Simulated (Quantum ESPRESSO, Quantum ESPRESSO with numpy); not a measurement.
## K2Se: Seebeck coefficient, 300 K against p-type doping, fitted and tested on a withheld row

System: K2Se, 2 K and 1 Se in the cell, space group Fm-3m. Cell as run: a = 5.237, b = 5.237, c = 5.237 Å, angles 60.0, 60.0, 60.0°, 3 atoms. From the study “K2Se: band edges, effective masses and transport”.

Method: DFT LDA, scalar-relativistic, plane waves, GBRV ultrasoft pseudopotentials (Quantum ESPRESSO 7.5). Settings shared by all rows: cutoff 40 Ry. Semilocal functionals usually give gaps that are too small, and light masses that are too light along with them. Spin–orbit coupling is left out, which can shift and split bands of the heavier elements.

Mean of the diagonal.

Results; the value marked ? is withheld:

| p-type doping (cm⁻³) | Seebeck coefficient, 300 K (μV/K) |
| --- | --- |
| 1.000e17 | 1080.1 |
| 1.000e18 | 881.7 |
| 3.000e18 | 787.0 |
| 1.000e19 | 683.3 |
| 3.000e19 | ? |
| 1.000e20 | 484.9 |
| 3.000e20 | 390.4 |
| 1.000e21 | 287.2 |

Q: Fit the rows given and predict the Seebeck coefficient, 300 K at p-type doping = 3.000e19 cm⁻³.

**Law.** For a non-degenerate semiconductor the Seebeck coefficient moves by (k/e) ln 10 = 198 μV/K for each decade of carriers, a straight line in log10 n. Only rows with |S| over 200 μV/K (a picked bound, near the onset of degeneracy) and past any maximum of |S| are used. In symbols, S = c0 + c1 log10 n, with Seebeck coefficient, 300 K in μV/K.

**Fit.** Least squares on 7 rows: the means are 19.1363 for log10 n and 656.371 for the value; the sums about the means are Sxx = 12.325 and Sxy = -2443.76. So c1 = Sxy/Sxx = -198.276 and c0 = 656.371 − c1 × 19.1363 = 4450.64.

| p-type doping (cm⁻³) | log10 n | computed | fit | computed − fit |
| --- | --- | --- | --- | --- |
| 1.000e17 | 17 | 1080.1 | 1079.95 | 0.15 |
| 1.000e18 | 18 | 881.7 | 881.67 | 0.03 |
| 3.000e18 | 18.477 | 787.0 | 787.09 | -0.09 |
| 1.000e19 | 19 | 683.3 | 683.40 | -0.10 |
| 1.000e20 | 20 | 484.9 | 485.12 | -0.22 |
| 3.000e20 | 20.477 | 390.4 | 390.54 | -0.14 |
| 1.000e21 | 21 | 287.2 | 286.84 | 0.36 |

The slope is -198 μV/K a decade, 100 % of the non-degenerate 198.

**Prediction.** At p-type doping = 3.000e19 cm⁻³, log10 n = 19.477, so the law predicts 588.82 μV/K. The computed value is 588.6 μV/K, 0.22 below the prediction (under 0.1 % of it). The row lies between fitted rows, so this is an interpolation. The miss is about equal to the rms residual of the fit, 0.18.

Wall times in the study that this comes from, which may hold more runs than are used here (Quantum ESPRESSO's pw.x, LDA, K2Se, 3 atoms, cutoff 40 Ry), all on 4 MPI ranks of Arm Neoverse V2, shared host:

| run | k-mesh | dense mesh | runs | wall time |
| --- | --- | --- | --- | --- |
| SCF | 4×4×4 | – | 1 | 4.8 s |
| cell relaxation | 6×6×6 | – | 1 | 82 s |
| SCF | 6×6×6 | – | 1 | 13 s |
| states at fixed density | 14×14×14 | 14×14×14 | 1 | 59 s |
| bands at fixed density | – | – | 2 | 29 to 55 s each |

Each time is that of one step. Some steps read the files of earlier runs, which need not all be listed here.

[Hosts, paths, dates, database ids (printed as entryN), source tags and the programs' standing remarks are cut or masked in the printed files.]
